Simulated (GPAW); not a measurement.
# How the form of the self-energy moves the gap of SnS2 (Berndtite-2T)

Wanted: the gap of SnS2 (Berndtite-2T) under several approximations, with cost.

Calculated with GPAW 26.7.0; PBE and many-body steps on it, plane waves.

The database entry behind the starting cell differs from later determinations by our own check (c about 0.5 % short), so it need not match the best structure at ambient conditions.

## Step 1: Starting point

The structure is trigonal, space group P-3m1 (No. 164). Conventional cell: a = 3.639 Å, b = 3.639 Å, c = 5.868 Å, α = 90.00°, β = 90.00°, γ = 120.00°. Nearest to Sn lie 6 S at 2.56 Å. S has 3 Sn at 2.56 Å nearest. Farther neighbours and most contacts between anions are not listed.

As a file:

```xyz
3
Lattice="3.6390 0.0000 0.0000 -1.8195 3.1515 0.0000 0.0000 0.0000 5.8680" Properties=species:S:1:pos:R:3 pbc="T T T"
Sn    0.0000    0.0000    0.0000
S     0.0000    2.1010    1.4670
S     1.8195    1.0505    4.4010
```

The cell and positions come from the Crystallography Open Database and are kept as given unless a step says otherwise.

## Step 2: Empty states on the mesh, 6×6×4 mesh, 162 bands

This step: GPAW 26.7.0; DFT, PBE, plane waves, PAW.

The sums over transitions need many empty states on a uniform mesh; this step solves for them.

File run.py:

```python
import json
import numpy as np
from gpaw.mpi import world
from gpaw import GPAW

calc = GPAW('gs.gpw').fixed_density(kpts={'size': (6, 6, 4), 'gamma': True},
    parallel={'domain': 1, 'band': 1},
    txt='nscf.txt')
calc.diagonalize_full_hamiltonian(nbands=162)
calc.write('full.gpw', mode='all')
res = {}
kpts = calc.get_ibz_k_points()
res['kpts'] = kpts
res['eigenvalues'] = [calc.get_eigenvalues(kpt=k) for k in range(len(kpts))]
res['n_electrons'] = calc.get_number_of_electrons()

if world.rank == 0:
    with open('result.json', 'w') as f:
        json.dump(res, f, default=lambda x: x.tolist())
```

Command:

```
mpirun -n 4 gpaw python run.py
```

Numbers of over 12 decimals in the logs are rounded to 6 here.

What it wrote:

```text
Diagonalizing LCAO Hamiltonian
Converting LCAO to pw mode
convergence criteria:
- Maximum integral of absolute [eigenst]ate change: 4e-08 eV^2 / valence electron
maximum number of iterations: 100

SCF iterations
|iter     |     time |      energy | eigst |  dens |
|iter:   1|  |             | +0.76 |       |
|iter:   2|  |             | -0.58 |       |
|iter:   3|  |             | -1.94 |       |
[...]
|iter:   7|  |             | -6.05 |       |
|iter:   8|  |             | -7.07 |       |
|iter:   9|  |             | -7.66c|       |
SCF steps: 9
  __  _  _
 | _ |_)|_||  |
 |__||  | ||/\| - 26.7.0

Input parameters:
  mode=PW(ecut=450.000000),
  convergence={'density': 1e-06, 'bands': -3},
  gpts=array([18, 18, 30]),
  kpts=MonkhorstPack(size=(6, 6, 4), gamma=True),
  maxiter=100,
  nbands=20,
  occupations=Occupations(name='fermi-dirac', width=0.001, fixmagmom=False),
  parallel={'domain': 1, 'band': 1},
  xc=XC(name='PBE')
Matrix size: 1466x1466
# Writing to full.gpw (mode='all')
  [... matrices ...]

timing:  # [seconds]
  Total: 20.851  # ━━━━━━━━━━━━━━━━━━━━━━━━━━━━━━━━━━━━━━━━━━━━━━━━━━━━━━━━━━
```

Wall time 26 s (4 MPI ranks of Arm Neoverse V1, shared host); peak memory 1.4 GiB.

Numbers from this step:

- gap: 1.477 eV
- k of the valence top: 0, 0, 0
- k of the conduction bottom: 0.5, 0.5, 0.25
- least direct gap: 1.953 eV
- k points computed: 24
- lowest point of the top converged band, above the valence top: 87.8059 eV

On this mesh the gap is 1.477 eV.

## Step 3: G0W0, Godby-Needs plasmon pole

Now the one-shot GW correction: screening in the RPA, then the self-energy of the levels asked for.

This step: G0W0 with a vertex from the rALDA kernel on PBE, plane waves, PAW.

File run.py:

```python
import json
import numpy as np
from gpaw.mpi import world
from gpaw.response.g0w0 import G0W0

gw = G0W0('full.gpw',
    filename='gw',
    kpts=[0, 22],
    bands=(11, 15),
    ecut=100,
    nbands=152,
    integrate_gamma='WS',
    ppa=True,
    xc='rALDA',
    fxc_mode=None,
    fxc_modes=['GWP', 'GWS', 'GWG'],
    do_GW_too=True)
gw.calculate()
res = {mode: {k: v for k, v in r.items() if k != 'sigma_eskwn'}
       for mode, r in gw.all_results.items()}

if world.rank == 0:
    with open('result.json', 'w') as f:
        json.dump(res, f, default=lambda x: x.tolist())
```

Command:

```
mpirun -n 4 gpaw python run.py
```

What it wrote:

```text
Using integrator: PointIntegrator
FrequencyGridDescriptor(from 0.000+0.000j to 0.000+27.211j eV, 2 points)
Nonperiodic BCs:  [False False False]
Using integrator: PointIntegrator
FrequencyGridDescriptor(from 0.000+0.000j to 0.000+27.211j eV, 2 points)
Nonperiodic BCs:  [False False False]
  ___  _ _ _
 |   || | | |
 | | || | | |
 |__ ||_____|
 |___|

BZ k-points: Symmetries present (total): 12

  [... matrices ...]
144 k-points: 6 x 6 x 4 Monkhorst-Pack grid + [1/12,1/12,1/8]
24 k-points in the irreducible part of the Brillouin zone
       k-points in crystal coordinates                weights
   0:     0.00000000    0.00000000    0.00000000          1/144
   1:     0.00000000    0.00000000    0.25000000          2/144
   2:     0.00000000    0.00000000    0.50000000          1/144
   3:     0.16666667    0.00000000   -0.25000000          6/144
   4:     0.16666667    0.00000000    0.00000000          6/144
   5:     0.16666667    0.00000000    0.25000000          6/144
   6:     0.16666667    0.00000000    0.50000000          6/144
   7:     0.33333333   -0.16666667    0.00000000          6/144
   8:     0.33333333   -0.16666667    0.25000000         12/144
   9:     0.33333333   -0.16666667    0.50000000          6/144
          ...
  23:     0.50000000    0.50000000    0.50000000          3/144

Distributing spins, k-points and bands (1 x 2 x 4) over 4 processes
Number of blocks: 1

Quasi particle states:
k-points (IBZ indices): [0, 22]
Band range: (11, 15)
  [... matrices ...]
Computational parameters:
Plane wave cut-off: 100 eV
Number of bands: 152
Coulomb cutoff: None
Broadening: 0.1 eV

fxc modes: GW, GWG, GWP, GWS
Kernel: rALDA
Using Godby-Needs plasmon-pole approximation:
  Fitting energy: i*E0, E0 = 1.000 Hartree
Summing all q:

Calculating screened Coulomb potential
No Coulomb truncation
FrequencyGridDescriptor(from 0.000+0.000j to 0.000+27.211j eV, 2 points)
Removing empty qpoint cache files...

Calculating chi0 body with:
    Ground state adapter containing:
    Number of spins: 1
    Number of kpoints: 144
    Number of irreducible kpoints: 24
    Number of completely occupied states: 13
    Number of partially occupied states: 13
    Occupied states memory: 1.928101 M / cpu

    Linear response parametrization:
    q_c: [1.3877787807814457e-17, 1.3877787807814457e-17, 0.0]
    Number of frequency points: 2
    Planewave cutoff: 100.0
    Number of bands: 152
    Number of planewaves: 147
    Broadening (eta): 1e-06
    comm.size: 4
    kncomm.size: 4
    blockcomm.size: 1

    Memory estimate of potentially large arrays:
        chi0_wGG: 0.659454 M / cpu
Integrating chi0 body.

Symmetries of q_c:
    Direct symmetries (Uq -> q): 12
    Indirect symmetries (TUq -> q): 0
In total 12 allowed symmetries.

  [... matrices ...]
24 groups of equivalent kpoints. 83.333333% reduction.

Integral kind: response function
Integrating chi0 head and wings.

Symmetries of q_c:
    Direct symmetries (Uq -> q): 12
    Indirect symmetries (TUq -> q): 0
In total 12 allowed symmetries.

  [... matrices ...]
24 groups of equivalent kpoints. 83.333333% reduction.

Integral kind: response function wings
Calculating rALDA kernel at 100.0 eV cutoff
q point 0 complete
q point 1 complete
q point 2 complete
q point 3 complete
q point 4 complete
q point 5 complete
[...]
q point 9 complete
q point 10 complete
q point 11 complete
[... the further q-points ...]

Results:
f:      Occupation numbers
eps:     KS-eigenvalues [eV]
vxc:     KS vxc [eV]
exx:     Exact exchange [eV]
sigma:   Self-energies [eV]
dsigma:  Self-energy derivatives
Z:       Renormalization factors
qp:      QP-energies [eV]

k-point 0 (0): (0.000, 0.000, 0.000)                GWP
band       f     eps     vxc     exx   sigma  dsigma       Z      qp
                                                                  GWP
  11   1.000   4.410 -15.939 -18.320   1.849  -0.316   0.760   4.005
  12   1.000   4.786 -15.788 -18.448   2.042  -0.319   0.758   4.318
  13   0.000   6.766 -15.586 -11.770  -3.259  -0.262   0.793   7.207
  14   0.000   8.428 -12.204  -7.838  -4.082  -0.245   0.803   8.657
                                                                  GWS
  11   1.000   4.410 -15.939 -18.320   2.150  -0.273   0.785   4.228
  12   1.000   4.786 -15.788 -18.448   2.378  -0.277   0.783   4.566
[...]
GWG
[...]
GW
[...]
k-point 1 (22): (0.500, 0.500, 0.250)                GWP
band       f     eps     vxc     exx   sigma  dsigma       Z      qp
                                                                  GWP
[...]
GWS
[...]
GWG
[...]
GW
[...]
12   1.000   4.310 -15.700 -18.210   1.929  -0.298   0.770   3.862
  13   0.000   6.263 -14.352 -10.713  -3.032  -0.253   0.798   6.748
  14   0.000   9.347 -11.906  -7.410  -4.056  -0.237   0.808   9.702
```

The job ended after 8.9 min (4 MPI ranks; peak memory 2.9 GiB; 36 min of CPU time).

Numbers from this step:

| Item | Value |
| --- | --- |
| gap with the vertex in the polarisability | 2.351 eV |
| gap with the vertex in the self-energy | 2.504 eV |
| gap with the vertex in both | 2.438 eV |
| G0W0 gap on the points computed | 2.417 eV |
| least direct G0W0 gap on the computed points | 2.886 eV |
| Z at the valence top | 0.7687 |
| Z at the conduction bottom | 0.7982 |
| starting gap on the mesh | 1.477 eV |
| k of the valence top | 0, 0, 0 |
| k of the conduction bottom | 0.5, 0.5, 0.25 |

The gap on the mesh goes from 1.48 eV to 2.42 eV, a correction of +0.94 eV.

## Step 4: G0W0 with rALDA vertex

Edit run.py of step 3 so:

```diff
@@ -9,4 +9,4 @@
     bands=(11, 15),
-    ecut=100,
-    nbands=152,
+    ecut=60,
+    nbands=71,
     integrate_gamma='WS',
@@ -14,5 +14,3 @@
     xc='rALDA',
-    fxc_mode=None,
-    fxc_modes=['GWP', 'GWS', 'GWG'],
-    do_GW_too=True)
+    fxc_mode='GWG')
 gw.calculate()
```

Command:

```
mpirun -n 4 gpaw python run.py
```

What it wrote:

```text
Using integrator: PointIntegrator
FrequencyGridDescriptor(from 0.000+0.000j to 0.000+27.211j eV, 2 points)
Nonperiodic BCs:  [False False False]
Using integrator: PointIntegrator
FrequencyGridDescriptor(from 0.000+0.000j to 0.000+27.211j eV, 2 points)
Nonperiodic BCs:  [False False False]
  ___  _ _ _
 |   || | | |
 | | || | | |
 |__ ||_____|
 |___|

BZ k-points: Symmetries present (total): 12

  [... matrices ...]
144 k-points: 6 x 6 x 4 Monkhorst-Pack grid + [1/12,1/12,1/8]
24 k-points in the irreducible part of the Brillouin zone
       k-points in crystal coordinates                weights
   0:     0.00000000    0.00000000    0.00000000          1/144
   1:     0.00000000    0.00000000    0.25000000          2/144
   2:     0.00000000    0.00000000    0.50000000          1/144
[...]
9:     0.33333333   -0.16666667    0.50000000          6/144
          ...
  23:     0.50000000    0.50000000    0.50000000          3/144

Distributing spins, k-points and bands (1 x 2 x 4) over 4 processes
Number of blocks: 1

Quasi particle states:
k-points (IBZ indices): [0, 22]
Band range: (11, 15)
  [... matrices ...]
Computational parameters:
Plane wave cut-off: 60 eV
Number of bands: 71
Coulomb cutoff: None
Broadening: 0.1 eV

fxc modes: GWG
Kernel: rALDA
Using Godby-Needs plasmon-pole approximation:
  Fitting energy: i*E0, E0 = 1.000 Hartree
Summing all q:

Calculating screened Coulomb potential
No Coulomb truncation
FrequencyGridDescriptor(from 0.000+0.000j to 0.000+27.211j eV, 2 points)
Removing empty qpoint cache files...

Calculating chi0 body with:
    Ground state adapter containing:
    Number of spins: 1
    Number of kpoints: 144
    Number of irreducible kpoints: 24
    Number of completely occupied states: 13
    Number of partially occupied states: 13
    Occupied states memory: 1.928101 M / cpu

    Linear response parametrization:
    q_c: [1.3877787807814457e-17, 1.3877787807814457e-17, 0.0]
    Number of frequency points: 2
    Planewave cutoff: 60.0
    Number of bands: 71
    Number of planewaves: 67
    Broadening (eta): 1e-06
    comm.size: 4
    kncomm.size: 4
    blockcomm.size: 1

    Memory estimate of potentially large arrays:
        chi0_wGG: 0.136993 M / cpu
Integrating chi0 body.

Symmetries of q_c:
    Direct symmetries (Uq -> q): 12
    Indirect symmetries (TUq -> q): 0
In total 12 allowed symmetries.

  [... matrices ...]
24 groups of equivalent kpoints. 83.333333% reduction.

Integral kind: response function
Integrating chi0 head and wings.

Symmetries of q_c:
    Direct symmetries (Uq -> q): 12
    Indirect symmetries (TUq -> q): 0
In total 12 allowed symmetries.

  [... matrices ...]
24 groups of equivalent kpoints. 83.333333% reduction.

Integral kind: response function wings
Calculating rALDA kernel at 60.0 eV cutoff
q point 0 complete
q point 1 complete
q point 2 complete
[...]
q point 10 complete
q point 11 complete
[... the further q-points ...]

Results:
f:      Occupation numbers
eps:     KS-eigenvalues [eV]
vxc:     KS vxc [eV]
exx:     Exact exchange [eV]
sigma:   Self-energies [eV]
dsigma:  Self-energy derivatives
Z:       Renormalization factors
qp:      QP-energies [eV]

k-point 0 (0): (0.000, 0.000, 0.000)                GWG
band       f     eps     vxc     exx   sigma  dsigma       Z      qp
                                                                  GWG
  11   1.000   4.410 -15.939 -18.320   2.353  -0.281   0.781   4.388
  12   1.000   4.786 -15.788 -18.448   2.617  -0.284   0.779   4.753
  13   0.000   6.766 -15.586 -11.770  -2.624  -0.232   0.812   7.734
[...]
k-point 1 (22): (0.500, 0.500, 0.250)                GWG
band       f     eps     vxc     exx   sigma  dsigma       Z      qp
                                                                  GWG
[...]
13   0.000   6.263 -14.352 -10.713  -2.515  -0.238   0.808   7.171
  14   0.000   9.347 -11.906  -7.410  -3.482  -0.225   0.817  10.175
```

Elapsed: 2.4 min, on 4 MPI ranks; peak memory 1.8 GiB; 9.5 min of CPU time.

Numbers from this step:

```yaml
quasiparticle_gap_on_the_points_computed: 2.418 eV
least_direct_quasiparticle_gap_on_the_computed_points: 2.925 eV
z_at_the_valence_top: 0.7788
z_at_the_conduction_bottom: 0.8079
starting_gap_on_the_mesh: 1.477 eV
k_of_the_valence_top: 0, 0, 0
k_of_the_conduction_bottom: 0.5, 0.5, 0.25
```

Against G0W0 in GPAW (6×6×4 mesh, 152 bands, screening to 100 eV, Godby-Needs plasmon pole), the gap moves by +0.001 eV.

## Step 5: The runs together

Times are wall times on 4 MPI ranks of Arm Neoverse V1, shared host, good to a factor of about two.

```
                           run   mesh  bands  screening cutoff (eV)  DFT gap (eV)  gap on the mesh (eV)  direct (eV)     time
G0W0, Godby-Needs plasmon pole  6×6×4    152                    100         1.477                 2.417        2.886  8.9 min
        G0W0 with rALDA vertex  6×6×4     71                     60         1.477                 2.418        2.925  2.4 min
```

## Step 6: Results

* G0W0, Godby-Needs plasmon pole: 2.417 eV
* G0W0 with rALDA vertex: 2.418 eV
* known limits: not at the basis limit; no spin-orbit coupling

**Reading.** G0W0 with rALDA vertex: +0.001 eV against G0W0, Godby-Needs plasmon pole, at other bands or cutoff, so not like for like. With the rALDA kernel as a vertex the gap is 2.35 eV (in the polarisability), 2.50 eV (in the self-energy) and 2.44 eV (in both), against 2.42 eV without. Bands and cutoff are finite, so the gap is not at the basis limit. The miss can reach some tenths of an eV and take either sign; the mesh is an error of its own. These stock PAW sets were not made for GW. In the G0W0 runs levels were corrected at 2 k points alone, so a gap called «on the mesh» is the least over those, and an edge elsewhere would be missed. The many-body steps are scalar-relativistic: spin-orbit coupling is not in them.

[Paths, hosts, dates, memory and timing lines, banners, echoed tables and standing remarks are left out of the program output.]

[Logs are printed without paths, hosts, clocks, repeated set-up lines and the standing remarks that a program may print on its own settings, such as how far it seeks lower states.]

[Runs of the session that timed out or met a known fault of the program may be left out.]

[Hosts, paths, dates, database ids (printed as entryN), source tags and the programs' standing remarks are cut or masked in the printed files.]
